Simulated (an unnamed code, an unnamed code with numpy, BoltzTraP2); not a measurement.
# KBr: deformation potentials from strained cells

What does a small strain do to the gap and valleys of KBr? The cell was relaxed beforehand at this level; its volume lies 10.0 % under that of the starting entry.

Main program and level: unnamed code; DFT LDA, scalar-relativistic, plane waves, PAW.

## Step 1: The starting structure

It takes space group Fm-3m (No. 225, cubic). Conventional cell: a = 6.375 Å, b = 6.375 Å, c = 6.375 Å, α = 90.00°, β = 90.00°, γ = 90.00°. Nearest to K lie 6 Br at 3.19 Å. Nearest to Br lie 6 K at 3.19 Å. Farther neighbours and most contacts between anions are not listed.

## Step 2: Tighter thresholds

The runs that follow take small differences, which need a base closer to rest than an ordinary relaxation gives.

input.yaml reads:

```yaml
crystal:
  lattice:
    - [0.0, 3.1875607708, 3.1875607708]
    - [3.1875607708, 0.0, 3.1875607708]
    - [3.1875607708, 3.1875607708, 0.0]
  atoms:
    - { symbol: K, position: [0.0, 0.0, 0.0] }
    - { symbol: Br, position: [0.5, 0.5, 0.5] }
kpoints:
  mp_grid: { grid: [6, 6, 6] }
hamiltonian:
  xc: lda
scf:
  occupations: { method: fixed }
output:
  forces: true
  stress: true
  eigenvalues: true
relax:
  adjacent_minimum: "off"
  f_tol: 0.001
  max_steps: 60
  cell: { stress_tol: 0.01 }
```

Run with:

```console
$ dft run input.yaml --threads 2 --pin off --max-ram 5120MiB --backend cpu --events-out ev --progress --plain --runs-dir out
```

Numbers of over 12 decimals in the logs are rounded to 6 here.

The program printed:

```text
Engine: dft, x86_64-unknown-linux-gnu
Pseudopotentials: kind: paw
Pseudopotential: K, paw, valence charge 9, recommended cutoff 420 eV (normal), K.paw
Pseudopotential: Br, paw, valence charge 7, recommended cutoff 420 eV (normal), Br.paw
Functional definition: SPW92
  exchange = slater_x
  correlation = pw_c
Crystal: 2 atoms, lattice volume = 64.775 Å³
Basis set: ecut = 420 eV, 1243 PW (Γ)
[...]
--- Relaxed structure (3 steps of the walk, 3 accepted, 1 SCFs on fresh bases) ---
  F+E_penalty+E_count = -4193.63794203 eV   max|allowed force component| = 2.643e-29 eV/Å   (the final SCF, on the basis selected at the relaxed cell)
  cell:  # Å, volume = 64.6675 Å³
    - [0, 3.185801, 3.185801]
    - [3.185801, 0, 3.185801]
    - [3.185801, 3.185801, 0]
  atoms:
    - { symbol: K, position: [0, 0, 0] }
    - { symbol: Br, position: [0.500000, 0.500000, 0.500000] }
[key lines of the parts left out:]
SCF converged after 6 iterations
Free energy (F): -4193.637942 eV
Fermi energy:    1.555280 eV
P = ⅓ Tr σ = 0.0001 GPa (0.001 kbar)
```

Wall time 1.5 s (2 threads of Intel Xeon Platinum 8488C (Sapphire Rapids), shared host); peak memory 0.36 GiB; 2.8 s of CPU time.

Little changed from the start: no atom moved by 0.005 Å and no cell edge by 0.1 %.

This step gave:

```
free energy                         : -4193.6379 eV
pressure                            : 1.01e-4 GPa
energy per atom                     : -2096.8190 eV
volume per atom                     : 32.33 Å³
VBM k                               : 0, 0, 0
CBM k                               : 0, 0, 0
gap on the ground-state mesh        : 4.321 eV
direct gap on the ground-state mesh : 4.321 eV
```

## Step 3: Effective masses

Central differences along 13 directions give the curvature at each extremum. Two step lengths are used, which the caption names.

input.yaml reads:

```yaml
crystal:
  lattice:
    - [0.0, 3.1858006224, 3.1858006224]
    - [3.1858006224, 0.0, 3.1858006224]
    - [3.1858006224, 3.1858006224, 0.0]
  atoms:
    - { symbol: K, position: [0.0, 0.0, 0.0] }
    - { symbol: Br, position: [0.5, 0.5, 0.5] }
kpoints:
  mp_grid: { grid: [6, 6, 6] }
hamiltonian:
  xc: lda
scf:
  occupations: { method: gaussian, width: 0.01 }
  n_extra_bands: 8
output:
  eigenvalues: true
  eigenstates:
    kpoints:
      - [0.0, 0.0, 0.0]
      - [0.0, 0.004056287, 0.004056287]
      - [0.004056287, 0.0, 0.004056287]
      - [0.004056287, 0.004056287, 0.0]
      - [0.002868228, 0.002868228, 0.005736457]
      - [-0.002868228, 0.002868228, 0.0]
      - [0.002868228, 0.005736457, 0.002868228]
      - [-0.002868228, 0.0, 0.002868228]
      [... 98 more points cut here ...]
checkpoint:
  read: start.run
  write: ck
  compress: false
  write_wavefunctions: false
  write_every: 100000
```

The program printed:

```text
[...]
Crystal: 2 atoms, lattice volume = 64.667 Å³
Basis set: ecut = 420 eV, 1243 PW (Γ)
Bands: 16, of which v1, the nominal top of the filled ones, is band 8 counted from 1 (7 counted from 0)
Symmetry: 48 space group operations
[...]
k-points: 16 of 216
[...]
--- Band table (eV; the first three rows and the last of 16) ---
  k-point 0: bands = [... 4 lower, -9.3908, 1.5553, 1.5553, 1.5553, 5.8763, 8.9072, 8.9072, 8.9072, ... 4 higher]
  k-point 1: bands = [... 4 lower, -9.3131, 1.0823, 1.4327, 1.4327, 6.6261, 8.7742, 9.2696, 9.2696, ... 4 higher]
  k-point 2: bands = [... 4 lower, -9.1682, 0.3691, 1.2071, 1.2071, 7.7010, 9.2393, 10.2394, 10.2394, ... 4 higher]
  k-point 15: bands = [... 4 lower, -9.3215, 0.7099, 0.9491, 1.0157, 7.8303, 9.5977, 9.8132, 10.9456, ... 4 higher]
[key lines of the parts left out:]
SCF converged after 2 iterations
Free energy (F): -4193.637942 eV
Fermi energy:    3.715800 eV
```

Run time: 1.6 s. Hardware: 2 threads; peak memory 0.37 GiB.

Numbers from this step:

| Property | Result |
| --- | --- |
| gap | 4.321 eV |
| least direct gap at the extrema | 4.321 eV |

Principal masses from central differences at 0.008 and 0.03 1/Å; none where several bands meet, where no mass tensor could be fitted or where the gap at the point is too small for a parabola. Band extrema:

```csv
band,point,k1,k2,k3,valleys in the zone,degeneracy,E - E_VBM (eV),direct gap there (eV),m1 (m_e),m2 (m_e),m3 (m_e),DOS mass of one valley (m_e),conductivity mass (m_e),non-parabolicity (1/eV)
conduction,Γ,0,0,0,1,1,4.321,4.321,0.343,0.343,0.343,0.343,0.343,-
valence,Γ,0,0,0,1,3,0,4.321,-,-,-,-,-,-
```

The refined gap is 4.321 eV, within a few meV of the value on the ground-state mesh. The valence top is threefold here, which spin–orbit coupling would split.

## Step 4: Strained cell: uniform, +0.5 %

Uniform scaling of the cell gives the volume potentials and the stiffness against it.

The cell differs from the one that the last finished run ended in (a 4.505 → 4.528 Å, b 4.505 → 4.528 Å, c 4.505 → 4.528 Å).

input.yaml, the sections that differ from step 3:

```yaml
crystal:
  lattice:
    - [0.0, 3.2017296256, 3.2017296256]
    - [3.2017296256, 0.0, 3.2017296256]
    - [3.2017296256, 3.2017296256, 0.0]
  atoms:
    - { symbol: K, position: [0.0, 0.0, 0.0] }
    - { symbol: Br, position: [0.5, 0.5, 0.5] }
output:
  forces: true
  stress: true
  eigenvalues: true
  eigenstates: { kpoints: [[0.0, 0.0, 0.0], [0.0, 0.0, 0.0]] }
  write_potential: true
  volumetric_format: npy
# kpoints, hamiltonian, scf: as in step 3
# checkpoint: removed
```

The program printed:

```text
[...]
Crystal: 2 atoms, lattice volume = 65.642 Å³
Basis set: ecut = 420 eV, 1243 PW (Γ)
Bands: 16, of which v1, the nominal top of the filled ones, is band 8 counted from 1 (7 counted from 0)
[... 1 set-up line as in the run before ...]
[...]
k-points: 16 of 216
[...]
k-point 0: bands = [... 4 lower, -9.5304, 1.4398, 1.4398, 1.4398, 5.7169, 8.7950, 8.7950, 8.7950, ... 4 higher]
  k-point 1: bands = [... 4 lower, -9.4558, 0.9783, 1.3218, 1.3218, 6.4570, 8.6573, 9.1521, 9.1521, ... 4 higher]
  k-point 2: bands = [... 4 lower, -9.3168, 0.2817, 1.1041, 1.1041, 7.5444, 9.0846, 10.1073, 10.1073, ... 4 higher]
  k-point 15: bands = [... 4 lower, -9.4638, 0.6088, 0.8493, 0.9100, 7.7216, 9.4196, 9.6619, 10.7721, ... 4 higher]
[key lines of the parts left out:]
SCF converged after 6 iterations
Free energy (F): -4193.637049 eV
Fermi energy:    3.578335 eV
P = ⅓ Tr σ = -0.2921 GPa (-2.921 kbar)
```

Elapsed: 0.59 s, on 2 threads; peak memory 0.34 GiB.

From the run's Fermi level; bands 1 to 8 are filled. Levels at the listed points:

```csv
k1,k2,k3,band 6 (eV),band 7 (eV),band 8 (eV),band 9 (eV),band 10 (eV),band 11 (eV)
0,0,0,-2.139,-2.139,-2.139,2.139,5.217,5.217
0,0,0,-2.139,-2.139,-2.139,2.139,5.217,5.217
```

The pressure is -0.29 GPa.

The run ends at a pressure of -0.29 GPa.

## Step 5: Strained cell: uniform, -0.5 %

The opposite sign, so that central differences cancel the even orders.

The cell differs from the one that the last finished run ended in (a 4.528 → 4.483 Å, b 4.528 → 4.483 Å, c 4.528 → 4.483 Å).

input.yaml, the sections that differ from step 4:

```yaml
crystal:
  lattice:
    - [0.0, 3.1698716193, 3.1698716193]
    - [3.1698716193, 0.0, 3.1698716193]
    - [3.1698716193, 3.1698716193, 0.0]
  atoms:
    - { symbol: K, position: [0.0, 0.0, 0.0] }
    - { symbol: Br, position: [0.5, 0.5, 0.5] }
# kpoints, hamiltonian, scf, output: as in step 4
```

The program printed:

```text
[...]
Crystal: 2 atoms, lattice volume = 63.702 Å³
Basis set: ecut = 420 eV, 1243 PW (Γ)
Bands: 16, of which v1, the nominal top of the filled ones, is band 8 counted from 1 (7 counted from 0)
[... 1 set-up line as in the run before ...]
[...]
k-points: 16 of 216
[...]
k-point 0: bands = [... 4 lower, -9.2491, 1.6737, 1.6737, 1.6737, 6.0398, 9.0212, 9.0212, 9.0212, ... 4 higher]
  k-point 1: bands = [... 4 lower, -9.1680, 1.1889, 1.5464, 1.5464, 6.7993, 8.8932, 9.3890, 9.3890, ... 4 higher]
  k-point 2: bands = [... 4 lower, -9.0169, 0.4587, 1.3125, 1.3125, 7.8600, 9.3981, 10.3738, 10.3738, ... 4 higher]
  k-point 15: bands = [... 4 lower, -9.1768, 0.8138, 1.0513, 1.1242, 7.9409, 9.7790, 9.9669, 11.1222, ... 4 higher]
[key lines of the parts left out:]
SCF converged after 6 iterations
Free energy (F): -4193.637005 eV
Fermi energy:    3.856772 eV
P = ⅓ Tr σ = 0.3166 GPa (3.166 kbar)
```

It took 0.58 s on 2 threads; peak memory 0.34 GiB; 1 s of CPU time.

From the run's Fermi level; bands 1 to 8 are filled. Levels at the listed points:

```csv
k1,k2,k3,band 6 (eV),band 7 (eV),band 8 (eV),band 9 (eV),band 10 (eV),band 11 (eV)
0,0,0,-2.183,-2.183,-2.183,2.183,5.164,5.164
0,0,0,-2.183,-2.183,-2.183,2.183,5.164,5.164
```

The pressure is 0.32 GPa.

The run ends at a pressure of 0.32 GPa.

## Step 6: Strained cell: along z, +0.5 %

A stretch along z lowers the symmetry: it can split degenerate edges and shift valleys on the z axis against those on x and y.

The cell differs from the one that the last finished run ended in (a 4.483 → 4.517 Å, b 4.483 → 4.517 Å, c 4.483 → 4.505 Å).

input.yaml, the sections that differ from step 5:

```yaml
crystal:
  lattice:
    - [0.0, 3.1858006224, 3.2017296256]
    - [3.1858006224, 0.0, 3.2017296256]
    - [3.1858006224, 3.1858006224, 0.0]
  atoms:
    - { symbol: K, position: [0.0, 0.0, 0.0] }
    - { symbol: Br, position: [0.5, 0.5, 0.5] }
# kpoints, hamiltonian, scf, output: as in step 5
```

The program printed:

```text
[...]
Crystal: 2 atoms, lattice volume = 64.991 Å³
Basis set: ecut = 420 eV, 1243 PW (Γ)
Bands: 16, of which v1, the nominal top of the filled ones, is band 8 counted from 1 (7 counted from 0)
Symmetry: 16 space group operations
[...]
k-points: 30 of 216
[...]
k-point 0: bands = [... 4 lower, -9.4364, 1.5133, 1.5182, 1.5182, 5.8227, 8.8473, 8.8809, 8.8809, ... 4 higher]
  k-point 1: bands = [... 4 lower, -9.3608, 1.0474, 1.3941, 1.3969, 6.5693, 8.7349, 9.2206, 9.2402, ... 4 higher]
  k-point 2: bands = [... 4 lower, -9.2178, 0.3398, 1.1716, 1.1734, 7.6485, 9.1873, 10.1876, 10.2029, ... 4 higher]
  k-point 29: bands = [... 4 lower, -9.4958, 0.5514, 1.1901, 1.1901, 6.9455, 8.7520, 10.8568, 11.2054, ... 4 higher]
[key lines of the parts left out:]
SCF converged after 6 iterations
Free energy (F): -4193.637698 eV
Fermi energy:    3.670460 eV
P = ⅓ Tr σ = -0.0982 GPa (-0.982 kbar)
```

Wall time 0.85 s (2 threads); peak memory 0.36 GiB; 1.6 s of CPU time.

From the run's Fermi level; bands 1 to 8 are filled. Levels at the listed points:

```csv
k1,k2,k3,band 6 (eV),band 7 (eV),band 8 (eV),band 9 (eV),band 10 (eV),band 11 (eV)
0,0,0,-2.157,-2.152,-2.152,2.152,5.177,5.21
0,0,0,-2.157,-2.152,-2.152,2.152,5.177,5.21
```

At this level the gap is 4.30 eV on the k-mesh of the self-consistent run, which can miss the band edges.

## Step 7: Strained cell: along z, -0.5 %

The same strain reversed: the difference of the two runs gives the linear term.

The cell differs from the one that the last finished run ended in (a 4.517 → 4.494 Å, b 4.517 → 4.494 Å, γ 59.8 → 60.2°).

input.yaml: that of step 6 with these lines changed.

```diff
@@ -2,4 +2,4 @@
   lattice:
-    - [0.0, 3.1858006224, 3.2017296256]
-    - [3.1858006224, 0.0, 3.2017296256]
+    - [0.0, 3.1858006224, 3.1698716193]
+    - [3.1858006224, 0.0, 3.1698716193]
     - [3.1858006224, 3.1858006224, 0.0]
```

The program printed:

```text
[...]
Crystal: 2 atoms, lattice volume = 64.344 Å³
Basis set: ecut = 420 eV, 1243 PW (Γ)
Bands: 16, of which v1, the nominal top of the filled ones, is band 8 counted from 1 (7 counted from 0)
[... 1 set-up line as in the run before ...]
[...]
k-points: 30 of 216
[...]
k-point 0: bands = [... 4 lower, -9.3431, 1.5927, 1.5927, 1.5981, 5.9303, 8.9338, 8.9338, 8.9677, ... 4 higher]
  k-point 1: bands = [... 4 lower, -9.2649, 1.1176, 1.4689, 1.4719, 6.6833, 8.8135, 9.2993, 9.3194, ... 4 higher]
  k-point 2: bands = [... 4 lower, -9.1179, 0.3988, 1.2411, 1.2430, 7.7537, 9.2917, 10.2764, 10.2917, ... 4 higher]
  k-point 29: bands = [... 4 lower, -9.4052, 0.6339, 1.2526, 1.2526, 6.9973, 8.8736, 10.9650, 11.3726, ... 4 higher]
[key lines of the parts left out:]
SCF converged after 6 iterations
Free energy (F): -4193.637684 eV
Fermi energy:    3.764220 eV
P = ⅓ Tr σ = 0.1046 GPa (1.046 kbar)
```

Run time: 0.83 s. Hardware: 2 threads; peak memory 0.36 GiB.

From the run's Fermi level; bands 1 to 8 are filled. Levels at the listed points:

```csv
k1,k2,k3,band 6 (eV),band 7 (eV),band 8 (eV),band 9 (eV),band 10 (eV),band 11 (eV)
0,0,0,-2.171,-2.171,-2.166,2.166,5.17,5.17
0,0,0,-2.171,-2.171,-2.166,2.166,5.17,5.17
```

The run ends at a pressure of 0.10 GPa.

## Step 8: Strained cell: shear along [111], +0.5 %

A shear along [111] gives the trigonal potential and C44.

The cell differs from the one that the last finished run ended in (a 4.494 → 4.528 Å, b 4.494 → 4.528 Å, c 4.505 → 4.528 Å, α 59.9 → 59.3°, β 59.9 → 59.3°, γ 60.2 → 59.3°).

input.yaml, the sections that differ from step 7:

```yaml
crystal:
  lattice:
    - [0.0318580062, 3.2017296256, 3.2017296256]
    - [3.2017296256, 0.0318580062, 3.2017296256]
    - [3.2017296256, 3.2017296256, 0.0318580062]
  atoms:
    - { symbol: K, position: [0.0, 0.0, 0.0] }
    - { symbol: Br, position: [0.5, 0.5, 0.5] }
# kpoints, hamiltonian, scf, output: as in step 7
```

The program printed:

```text
[...]
Crystal: 2 atoms, lattice volume = 64.663 Å³
Basis set: ecut = 420 eV, 1255 PW (Γ)
Bands: 16, of which v1, the nominal top of the filled ones, is band 8 counted from 1 (7 counted from 0)
Symmetry: 12 space group operations
[...]
k-points: 32 of 216
[...]
k-point 0: bands = [... 4 lower, -9.3901, 1.5319, 1.5688, 1.5688, 5.8765, 8.8221, 8.9518, 8.9518, ... 4 higher]
  k-point 1: bands = [... 4 lower, -9.3136, 1.0889, 1.4118, 1.4448, 6.6288, 8.7920, 9.2025, 9.3164, ... 4 higher]
  k-point 2: bands = [... 4 lower, -9.1704, 0.3724, 1.1832, 1.2168, 7.7014, 9.2536, 10.1798, 10.2923, ... 4 higher]
  k-point 31: bands = [... 4 lower, -9.0900, 0.0715, 1.1324, 1.1324, 8.0289, 9.8176, 11.2983, 11.2983, ... 4 higher]
[key lines of the parts left out:]
SCF converged after 6 iterations
Free energy (F): -4193.637633 eV
Fermi energy:    3.722690 eV
P = ⅓ Tr σ = -0.0006 GPa (-0.006 kbar)
```

It took 0.88 s on 2 threads; peak memory 0.37 GiB; 1.6 s of CPU time.

From the run's Fermi level; bands 1 to 8 are filled. Levels at the listed points:

```csv
k1,k2,k3,band 6 (eV),band 7 (eV),band 8 (eV),band 9 (eV),band 10 (eV),band 11 (eV)
0,0,0,-2.191,-2.154,-2.154,2.154,5.099,5.229
0,0,0,-2.191,-2.154,-2.154,2.154,5.099,5.229
```

The run ends at a pressure of 0.00 GPa.

## Step 9: Strained cell: shear along [111], -0.5 %

The same strain reversed: the difference of the two runs gives the linear term.

The cell differs from the one that the last finished run ended in (a 4.528 → 4.483 Å, b 4.528 → 4.483 Å, c 4.528 → 4.483 Å, α 59.3 → 60.7°, β 59.3 → 60.7°, γ 59.3 → 60.7°).

input.yaml, the sections that differ from step 8:

```yaml
crystal:
  lattice:
    - [-0.0318580062, 3.1698716193, 3.1698716193]
    - [3.1698716193, -0.0318580062, 3.1698716193]
    - [3.1698716193, 3.1698716193, -0.0318580062]
  atoms:
    - { symbol: K, position: [0.0, 0.0, 0.0] }
    - { symbol: Br, position: [0.5, 0.5, 0.5] }
# kpoints, hamiltonian, scf, output: as in step 8
```

The program printed:

```text
[...]
Crystal: 2 atoms, lattice volume = 64.663 Å³
Basis set: ecut = 420 eV, 1243 PW (Γ)
Bands: 16, of which v1, the nominal top of the filled ones, is band 8 counted from 1 (7 counted from 0)
[... 1 set-up line as in the run before ...]
[...]
k-points: 32 of 216
[...]
k-point 0: bands = [... 4 lower, -9.3897, 1.5446, 1.5446, 1.5803, 5.8766, 8.8636, 8.8636, 8.9985, ... 4 higher]
  k-point 1: bands = [... 4 lower, -9.3123, 1.0777, 1.4235, 1.4556, 6.6237, 8.7570, 9.2237, 9.3433, ... 4 higher]
  k-point 2: bands = [... 4 lower, -9.1657, 0.3672, 1.2003, 1.2331, 7.7016, 9.2237, 10.1871, 10.3061, ... 4 higher]
  k-point 31: bands = [... 4 lower, -9.1088, 0.0801, 1.0748, 1.0748, 8.0150, 9.9071, 11.3678, 11.3678, ... 4 higher]
[key lines of the parts left out:]
SCF converged after 6 iterations
Free energy (F): -4193.637651 eV
Fermi energy:    3.728449 eV
P = ⅓ Tr σ = -0.0007 GPa (-0.007 kbar)
```

Elapsed: 0.9 s, on 2 threads; peak memory 0.37 GiB.

From the run's Fermi level; bands 1 to 8 are filled. Levels at the listed points:

```csv
k1,k2,k3,band 6 (eV),band 7 (eV),band 8 (eV),band 9 (eV),band 10 (eV),band 11 (eV)
0,0,0,-2.184,-2.184,-2.148,2.148,5.135,5.135
0,0,0,-2.184,-2.184,-2.148,2.148,5.135,5.135
```

The run ends at a pressure of 0.00 GPa.

## Step 10: Deformation potentials

Levels of different cells share no zero. Differences between bands need none; single edges are taken against the potential at the nuclei and a deep semicore band.

This step: DFT LDA, scalar-relativistic, plane waves, PAW (unnamed code with numpy post-processing).

This step gave:

- bulk modulus: 20.3 GPa
- conduction volume potential: -1.233 eV, from the deepest semicore band
- valence volume potential: 1.734 eV, from the deepest semicore band
- C11: 50.3 GPa
- C12: 5.3 GPa
- C44: 5.1 GPa
- shear deformation potential b: -0.343 eV (Bir-Pikus, valence band at Γ)
- shear deformation potential d: -1.398 eV (Bir-Pikus, valence band at Γ)
- volume deformation potential of the gap: -2.967 eV, dE_gap/dlnV
- pressure coefficient of the gap: 146.2 meV/GPa

Central differences at +-0.005; hydro per unit volume strain; trig: xy = yz = xz; mean over a degenerate set; potential at the nuclei: smooth potential under a Gaussian of 0.2 Å, mean over atoms; neither reference gives absolute potentials. Deformation, by row:

```csv
strain,band,point,kx (Å⁻¹),ky (Å⁻¹),kz (Å⁻¹),"dE/d(strain), from the electrostatic potential at the nuclei (eV)",the same from the deepest semicore band (eV),lowest branch less the mean (eV),highest branch less the mean (eV)
hydro,conduction,Γ,0,0,0,-2.13,-1.233,-,-
hydro,valence,Γ,0,0,0,0.837,1.734,0,0
zz,conduction,Γ,0,0,0,-2.133,-1.237,-,-
zz,valence,Γ,0,0,0,0.832,1.728,-0.687,0.343
trig,conduction,Γ,0,0,0,-0.011,-0.007,-,-
trig,valence,Γ,0,0,0,-0.005,-0.002,-4.844,2.422
```

One per cent more volume, by uniform scaling, moves the gap of 4.32 eV by -30 meV.

## Step 11: Outcome

```yaml
bulk_modulus: 20.3 GPa
conduction_volume_potential: -1.233 eV, from the deepest semicore band
valence_volume_potential: 1.734 eV, from the deepest semicore band
c11: 50.3 GPa
c12: 5.3 GPa
c44: 5.1 GPa
shear_deformation_potential_b: -0.343 eV (Bir-Pikus, valence band at Γ)
shear_deformation_potential_d: -1.398 eV (Bir-Pikus, valence band at Γ)
volume_deformation_potential_of_the_gap: -2.967 eV, dE_gap/dlnV
pressure_coefficient_of_the_gap: 146.2 meV/GPa
```

What this shows: The gap changes by -2.97 eV per unit of uniform volume strain, and by 146 meV per GPa of hydrostatic pressure. Uniform shrinking of the cell opens the gap. Differences between bands need no reference. Shifts of a single edge depend on the reference, and neither one used here is absolute. Spin–orbit coupling is left out, which can shift and split bands of the heavier elements.

[Launcher and loader lines and one remark on files are left out of these logs.]

[Logs are printed without paths, hosts, clocks, repeated set-up lines and the standing remarks that a program may print on its own settings, such as how far it seeks lower states.]

[Hosts, paths, dates, database ids (printed as entryN), source tags and the programs' standing remarks are cut or masked in the printed files.]
